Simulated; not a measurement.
**K2TiF6 (P-3m1): the host for defect calculations**

Before any defect goes in: K2TiF6 (P-3m1) at rest, and how it screens a charge.

Calculated with an electronic-structure code; plane-wave PAW DFT, PBEsol; relaxation of the host's cell and atoms; PAW set soft_1, in the first sound run; inputs show where later runs differ.

### 1. Set-up

It takes space group P-3m1 (No. 164, trigonal). Conventional cell: a = 5.685 Å, b = 5.685 Å, c = 4.590 Å, α = 90.00°, β = 90.00°, γ = 120.00°. Nearest to K lie 12 F at 2.76 to 2.98 Å. Nearest to Ti lie 6 F at 1.88 Å. F has 1 Ti at 1.88 Å and 4 K at 2.76 to 2.98 Å nearest. Farther neighbours and most contacts between anions are not listed.

### 2. Host cell relaxation

Lattice and positions are set free, within the symmetry that the program keeps.

Input file cell/input.yaml:

```yaml
crystal:
  lattice:
    - [5.6850566, 0.0, 0.0]
    - [-2.8425283, 4.9234034, 0.0]
    - [0.0, 0.0, 4.5901625]
  atoms:
    - { symbol: K, position: [0.33333333, 0.66666667, 0.69778717] }
    - { symbol: K, position: [0.66666667, 0.33333333, 0.30221283] }
    - { symbol: Ti, position: [0.0, 0.0, 0.0] }
    - { symbol: F, position: [0.31684026, 0.15842013, 0.77230011] }
    - { symbol: F, position: [0.84157987, 0.15842013, 0.77230011] }
    - { symbol: F, position: [0.84157987, 0.68315974, 0.77230011] }
    - { symbol: F, position: [0.15842013, 0.31684026, 0.22769989] }
    - { symbol: F, position: [0.68315974, 0.84157987, 0.22769989] }
    - { symbol: F, position: [0.15842013, 0.84157987, 0.22769989] }
basis:
  ecutwfc: 420
  xc_grid: 2
hamiltonian:
  xc: pbesol
  pseudopotentials: { kind: paw, paw: { folder: soft_1 }, xc_functional: pbe }
kpoints:
  mp_grid: { grid: [6, 6, 6] }
scf:
  occupations: { method: fixed }
  max_iter: 100
relax:
  f_tol: 0.005
  max_steps: 60
  cell: {}
output:
  forces: true
  stress: true
checkpoint:
  write: "../cell.run"
  compress: false
  write_wavefunctions: false
  write_every: 100000
```

Started as:

```
dft run input.yaml --threads 8 --pin off --max-ram 17899MiB --backend cpu --events-out ev --progress --plain --runs-dir out
```

Numbers of over 12 decimals in the logs are rounded to 6 here.

What it wrote:

```text
[... repeated set-up lines and file paths are left out, and long positions are rounded to six places ...]
Engine: dft, aarch64-unknown-linux-gnu
Pseudopotentials: kind: paw
Pseudopotential: K, paw, valence charge 9, recommended cutoff 420 eV (normal), soft_1/K.paw
Pseudopotential: Ti, paw, valence charge 12, recommended cutoff 420 eV (normal), soft_1/Ti.paw
Pseudopotential: F, paw, valence charge 7, recommended cutoff 420 eV (normal), soft_1/F.paw
Functional definition: PBEsol
  exchange = pbesol_x
  correlation = pbesol_c
Crystal: 9 atoms, lattice volume = 128.478 Å³
Basis set: ecut = 420 eV, 2535 PW (Γ), exchange–correlation on 80×80×64 points (8 copies of the dense FFT grid, shifted against one another)
Bands: 45, of which v1, the nominal top of the filled ones, is band 36 counted from 1 (35 counted from 0)
Symmetry: 12 space group operations
Space group: P-3m1 (ITA 164), of the structure as read, at distance tolerance 5.0e-5 Å
k-points: 34 of 216
Non-local potential: K, projectors of the file, l = 0: 3, l = 1: 2, l = 2: 2
Non-local potential: Ti, projectors of the file, l = 0: 3, l = 1: 2, l = 2: 3, l = 3: 1
Non-local potential: F, projectors of the file, l = 0: 2, l = 1: 2, l = 2: 1
PAW form: soft (Blöchl's): semilocal exchange-correlation on the pseudo side does not see the compensation charge
PAW frozen core: K, regenerated for the run's functional, and the local potential with it (the file was generated under x = pbe(κ = 0.804, μ = 0.219515), c = pbe(β = 0.066725))
PAW frozen core: Ti, regenerated for the run's functional, and the local potential with it (the file was generated under x = pbe(κ = 0.804, μ = 0.219515), c = pbe(β = 0.066725))
PAW frozen core: F, regenerated for the run's functional, and the local potential with it (the file was generated under x = pbe(κ = 0.804, μ = 0.219515), c = pbe(β = 0.066725))
PAW one-centre angular grid: K, 110 points (default); XC on 64 Gauss nodes
PAW one-centre angular grid: Ti, 590 points (default); XC on 64 Gauss nodes
PAW one-centre angular grid: F, 110 points (default); XC on 64 Gauss nodes
Initial density: superposition of atomic densities (chi_scale 0.1, normalization cell, long waves kept (reshape's long-wave potential 0.03 eV rms))
Initial wavefunctions: pseudopotential atomic-orbital guess
Functional: x = pbesol(κ = 0.804, μ = 0.123457), c = pbesol(β = 0.046)
SCF iter   1: F=—  HF=-10328.210828 eV  |F-HF|=—  |Δ(HF+E_count)|=         —  Δρ=1.54e-1  dr2=2.97e1  ethr=3.10e-3  ⟨swp⟩=4.0  Hψ=4864  notcnv=0  defer=203
preconditioner: auto → Resta (q_TF=auto, 2.477 Å⁻¹)  ε∞=4.6  [insulator: Δε(μ)=2.258 eV  Ē_g=13.287 eV  n_scr=26 (ndim 8)  ℏωp=25.4 eV  f_vac=0.000  ε∞_Penn≈4.6]
SCF iter   2: F=—  HF=-10323.758995 eV  |F-HF|=—  |Δ(HF+E_count)|=    4.45e0  Δρ=8.26e-2  dr2=8.97e0  ethr=3.10e-3  ⟨swp⟩=4.0  Hψ=3826  notcnv=0  defer=204
SCF iter   3: F=—  HF=-10321.929706 eV  |F-HF|=—  |Δ(HF+E_count)|=    1.83e0  Δρ=2.74e-2  dr2=1.79e0  ethr=3.10e-3  ⟨swp⟩=3.0  Hψ=3311  notcnv=0  defer=177
SCF iter   4: F=—  HF=-10321.572409 eV  |F-HF|=—  |Δ(HF+E_count)|=   3.57e-1  Δρ=2.83e-2  dr2=1.37e0  ethr=2.49e-3  ⟨swp⟩=3.0  Hψ=2935  notcnv=0  defer=136
automatic band count: iteration 4 solves 43 bands in place of 45: the levels show a gap, and the empty bands left out lie too high to hold charge; the band table lists the bands solved (type scf.n_extra_bands for more)
SCF iter   5: F=—  HF=-10321.334857 eV  |F-HF|=—  |Δ(HF+E_count)|=   2.38e-1  Δρ=8.66e-3  dr2=1.19e-1  ethr=1.91e-3  ⟨swp⟩=3.0  Hψ=1971  notcnv=0  defer=36
automatic band count: iteration 5 solves 42 bands in place of 43: the levels show a gap, and the empty bands left out lie too high to hold charge; the band table lists the bands solved (type scf.n_extra_bands for more)
SCF iter   6: F=—  HF=-10321.314880 eV  |F-HF|=—  |Δ(HF+E_count)|=   2.00e-2  Δρ=1.41e-3  dr2=3.90e-3  ethr=1.65e-4  ⟨swp⟩=3.0  Hψ=2193  notcnv=0  defer=98
automatic band count: iteration 6 solves 41 bands in place of 42: the levels show a gap, and the empty bands left out lie too high to hold charge; the band table lists the bands solved (type scf.n_extra_bands for more)
SCF iter   7: F=—  HF=-10321.315370 eV  |F-HF|=—  |Δ(HF+E_count)|=   4.90e-4  Δρ=5.01e-4  dr2=4.47e-4  ethr=5.41e-6  ⟨swp⟩=2.2  Hψ=2055  notcnv=0  defer=98
SCF iter   8: F=—  HF=-10321.315416 eV  |F-HF|=—  |Δ(HF+E_count)|=   4.57e-5  Δρ=5.37e-5  dr2=6.06e-6  ethr=6.22e-7  ⟨swp⟩=2.1  Hψ=2058  notcnv=0  defer=98
SCF iter   9: F=—  HF=-10321.315403 eV  |F-HF|=—  |Δ(HF+E_count)|=   1.30e-5  Δρ=1.13e-5  dr2=2.32e-7  ethr=8.42e-9  ⟨swp⟩=2.0  Hψ=2196  notcnv=0
SCF iter  10: F=-10321.315403 eV  HF=-10321.315403 eV  |F-HF|=2.47e-9  |Δ(HF+E_count)|=   3.30e-7  Δρ=2.79e-6  dr2=1.46e-8  ethr=1.39e-10  ⟨swp⟩=4.0  Hψ=4701  notcnv=0
SCF 1 converged in 10 iterations: F = -10321.315403 eV  dr2 = 1.46e-8
  greatest PAW one-centre occupation: 0.999 electrons in one spin orbital (limit 2), on the Ti atom at site 2 (counted from 0), in its partial waves of l = 0
relax step   1: F+E_penalty+E_count = -10321.31540301 eV  Δ(F+E_penalty+E_count) = +0.000e0 eV  max|allowed force component| = 1.268e-1 eV/Å  Δτ_max = 0.0000 Å  P = +0.001 GPa  Ω = 128.478 Å³  (10 SCF iters, dr2 threshold 1.00e-7 eV, accepted)
[... the SCF cycles and remarks between the steps are left out from here to the last step ...]
relax step   2: F+E_penalty+E_count = -10321.31462459 eV  Δ(F+E_penalty+E_count) = +7.784e-4 eV  max|allowed force component| = 1.987e-2 eV/Å  Δτ_max = 0.0194 Å  P = -0.319 GPa  Ω = 131.754 Å³  energy of the carried Pulay correction = -6.912e-3 eV  (6 SCF iters, dr2 threshold 9.00e-7 eV, accepted)
relax step   3: F+E_penalty+E_count = -10321.31796724 eV  Δ(F+E_penalty+E_count) = -3.343e-3 eV  max|allowed force component| = 1.120e-2 eV/Å  Δτ_max = 0.0097 Å  P = -0.080 GPa  Ω = 130.794 Å³  energy of the carried Pulay correction = -4.905e-3 eV  (6 SCF iters, dr2 threshold 4.07e-7 eV, accepted)
relax step   4: F+E_penalty+E_count = -10321.31841452 eV  Δ(F+E_penalty+E_count) = -4.473e-4 eV  max|allowed force component| = 1.909e-2 eV/Å  Δτ_max = 0.0023 Å  P = +0.140 GPa  Ω = 130.570 Å³  energy of the carried Pulay correction = -4.433e-3 eV  (6 SCF iters, dr2 threshold 3.11e-8 eV, rejected (line search))
relax step   5: F+E_penalty+E_count = -10321.31814971 eV  Δ(F+E_penalty+E_count) = -1.825e-4 eV  max|allowed force component| = 6.600e-3 eV/Å  Δτ_max = 0.0015 Å  P = -0.016 GPa  Ω = 130.741 Å³  energy of the carried Pulay correction = -4.793e-3 eV  (7 SCF iters, accepted)
relax step   6: F+E_penalty+E_count = -10321.31827998 eV  Δ(F+E_penalty+E_count) = -1.303e-4 eV  max|allowed force component| = 2.183e-3 eV/Å  Δτ_max = 0.0068 Å  P = -0.004 GPa  Ω = 130.700 Å³  energy of the carried Pulay correction = -4.709e-3 eV  (7 SCF iters, dr2 threshold 2.72e-9 eV, accepted)
relax step   7: F+E_penalty+E_count = -10321.32383934 eV  Δ(F+E_penalty+E_count) = -5.559e-3 eV  max|allowed force component| = 2.112e-3 eV/Å  Δτ_max = 0.0000 Å  P = +0.081 GPa  Ω = 130.700 Å³  stress off target by 1.21e-1 GPa  SCF on the basis re-selected at this cell (its energy is not comparable with the rows above)  (6 SCF iters)
relax step   8: F+E_penalty+E_count = -10321.32330143 eV  Δ(F+E_penalty+E_count) = +5.379e-4 eV  max|allowed force component| = 3.052e-4 eV/Å  Δτ_max = 0.0029 Å  P = +0.006 GPa  Ω = 131.017 Å³  energy of the carried Pulay correction = -6.602e-4 eV  (6 SCF iters, dr2 threshold 3.66e-8 eV, accepted)
iter 1 solved again at ethr=1.09e-7 eV; its pass at ethr=3.10e-3 eV (dr2=7.86e-5 eV) is discarded
SCF iter   1: F=—  HF=-10321.323970 eV  |F-HF|=—  |Δ(HF+E_count)|=         —  Δρ=2.18e-5  dr2=7.81e-8  ethr=1.09e-7  ⟨swp⟩=3.1  Hψ=8176  notcnv=0  defer=225
SCF iter   2: F=—  HF=-10321.323926 eV  |F-HF|=—  |Δ(HF+E_count)|=   4.34e-5  Δρ=9.94e-6  dr2=2.62e-8  ethr=1.08e-10  ⟨swp⟩=2.0  Hψ=2623  notcnv=0  defer=182
SCF iter   3: F=—  HF=-10321.323927 eV  |F-HF|=—  |Δ(HF+E_count)|=   4.07e-7  Δρ=4.81e-6  dr2=5.97e-9  ethr=3.63e-11  ⟨swp⟩=2.8  Hψ=2488  notcnv=0  defer=182
SCF iter   4: F=—  HF=-10321.323927 eV  |F-HF|=—  |Δ(HF+E_count)|=   9.51e-8  Δρ=6.29e-7  dr2=3.12e-10  ethr=8.29e-12  ⟨swp⟩=2.9  Hψ=2940  notcnv=0  defer=182
SCF iter   5: F=-10321.323927 eV  HF=-10321.323927 eV  |F-HF|=9.09e-11  |Δ(HF+E_count)|=  9.02e-10  Δρ=1.49e-7  dr2=4.67e-11  ethr=1.00e-12  ⟨swp⟩=4.0  Hψ=4596  notcnv=0
SCF 9 converged in 5 iterations: F = -10321.323927 eV  dr2 = 4.67e-11
relax step   9: F+E_penalty+E_count = -10321.32392673 eV  Δ(F+E_penalty+E_count) = -6.253e-4 eV  max|allowed force component| = 2.614e-4 eV/Å  Δτ_max = 0.0000 Å  P = +0.017 GPa  Ω = 131.017 Å³  stress off target by 3.06e-2 GPa  SCF on the basis re-selected at this cell (its energy is not comparable with the rows above)  (5 SCF iters)
basis re-selected at this cell: Δ(F+E_penalty+E_count) = -6.253e-4 eV, ΔP = +0.011 GPa vs the last step (what re-selecting the basis moved, of the pressure what is left beyond the Pulay correction that the steps carried, after the strain that the cell walked [...]
SCF converged after 5 iterations
Free energy (F): -10321.323927 eV
Harris-Foulkes:  -10321.323927 eV  (|F-HF|=9.09e-11)
Internal energy: -10321.323927 eV  (E = F + TS)
E sigma→0 (E₀):  -10321.323927 eV
Fermi energy:    1.576266 eV
--- Per-component energies (eV) ---
  E_band       = -672.803025
  E_kinetic    = 1969.656118
  E_local      = -6171.940247  (includes V_loc(G=0)·N_el)
  E_nonlocal   = 608.819796
  E_hartree    = 2322.877905
  E_xc         = -839.264512
  E_vxc        = -1062.406459  (∫ρ·V_xc dr)
  E_paw        = -3725.667950  (= ΣΔE_a)
  E_vpaw       = -662.692132  (= ΣTr[D̂ρ^β])
  E_aug_tail   = 0.004028  (compensation charges beyond the density's cutoff)
  E_ewald      = -4486.418877
  E_core_change = 0.609811  (= ΣΔE_core)
  E_smearing   = -0.000000  (= −TS)
  E_closure    = 0.000000  (closes the sum)
  Σ components = -10321.323927   (vs F -10321.323927, Δ=0.00e0)
--- Forces (eV/Å), atoms counted from 1 ---
  atom   1  K      0.00000000     0.00000000    -0.00026137
  atom   2  K     -0.00000000    -0.00000000     0.00026137
  atom   3  Ti     0.00000000     0.00000000     0.00000000
  atom   4  F     -0.00019812    -0.00011439    -0.00010185
  atom   5  F      0.00019812    -0.00011439    -0.00010185
  atom   6  F      0.00000000     0.00022877    -0.00010185
  atom   7  F     -0.00000000    -0.00022877     0.00010185
  atom   8  F      0.00019812     0.00011439     0.00010185
  atom   9  F     -0.00019812     0.00011439     0.00010185
  max |Σ_I F_I| component: 2.17e-18 eV/Å
--- Stress (GPa, compression-positive) ---
        0.009433      -0.000000      -0.000000
       -0.000000       0.009433       0.000000
       -0.000000       0.000000       0.030648
  P = ⅓ Tr σ = 0.0165 GPa (0.165 kbar)
--- Relaxed structure (7 steps of the walk, 6 accepted, 2 SCFs on fresh bases) ---
  F+E_penalty+E_count = -10321.32392673 eV   max|allowed force component| = 2.614e-4 eV/Å   (the final SCF, on the basis selected at the relaxed cell)
  cell:  # Å, volume = 131.0170 Å³
    - [5.711646, 0, 9.447031818678798e-18]
    - [-2.855823, 4.946430, -4.723515909339403e-18]
    - [7.62761295213483e-18, 0, 4.637398]
  atoms:
    - { symbol: K, position: [0.333333, 0.666667, 0.699589] }
    - { symbol: K, position: [0.666667, 0.333333, 0.300411] }
    - { symbol: Ti, position: [0, 0, 0] }
    - { symbol: F, position: [0.314282, 0.157141, 0.774745] }
    - { symbol: F, position: [0.842859, 0.157141, 0.774745] }
    - { symbol: F, position: [0.842859, 0.685718, 0.774745] }
    - { symbol: F, position: [0.157141, 0.314282, 0.225255] }
    - { symbol: F, position: [0.685718, 0.842859, 0.225255] }
    - { symbol: F, position: [0.157141, 0.842859, 0.225255] }
```

Elapsed: 10 s, on 8 threads of Arm Neoverse V2, shared host; peak memory 0.68 GiB.

Step by step:

```tsv
step	energy less that of the first step (eV)	largest force component (eV/Å)	pressure (GPa)	volume (Å³)
1	0.0000	0.1268	0.00	128.48
2	0.0008	0.0199	-0.32	131.75
3	-0.0026	0.0112	-0.08	130.79
4	-0.0030	0.0191	0.14	130.57
5	-0.0027	0.0066	-0.02	130.74
6	-0.0029	0.0022	0.00	130.70
7	-0.0084	0.0021	0.08	130.70
8	-0.0079	0.0003	0.01	131.02
9*	-0.0085	0.0003	0.02	131.02
```

Relaxation steps marked * repeat the geometry before them on a plane-wave basis chosen anew for their cell, so energy and pressure can jump there. The log counts 2 steps on a newly chosen plane-wave basis, not all of them marked here; energy and pressure can jump at such steps. Relaxation step 4 was tried and not accepted.

Forces are held to the 12 operations that the run works with; a distortion that breaks them can't arise in this run.

```tsv
conventional cell, symmetrised	before	after	change
a (Å)	5.685	5.712	+0.5 %
b (Å)	5.685	5.712	+0.5 %
c (Å)	4.590	4.637	+1.0 %
volume (Å³/atom)	14.28	14.56	+2.0 %
```

The atoms that moved most (Å, as changes of fractional coordinates times the final cell):

```tsv
atom	dx	dy	dz	length
F9	-0.011	0.006	-0.011	0.017
F8	0.011	0.006	-0.011	0.017
F7	0.000	-0.013	-0.011	0.017
F4	-0.011	-0.006	0.011	0.017
F6	0.000	0.013	0.011	0.017
F5	0.011	-0.006	0.011	0.017
K2	0.000	0.000	-0.008	0.008
K1	0.000	0.000	0.008	0.008
```

Numbers from this step:

```yaml
pressure: 0.01650 GPa
```

The relaxation ends with a largest force component of 2.6e-4 eV/Å and a pressure of 0.02 GPa.

(Continued in part 2 of 3.)

[Logs are printed without paths, hosts, clocks, repeated set-up lines and the standing remarks that a program may print on its own settings, such as how far it seeks lower states.]

[Hosts, paths, dates, database ids (printed as entryN), source tags and the programs' standing remarks are cut or masked in the printed files.]

[Runs of the host that timed out are not shown.]

[For some hosts the program warned that the k-mesh of the response run may be too coarse for force constants and the static dielectric constant; such warnings are not always shown.]
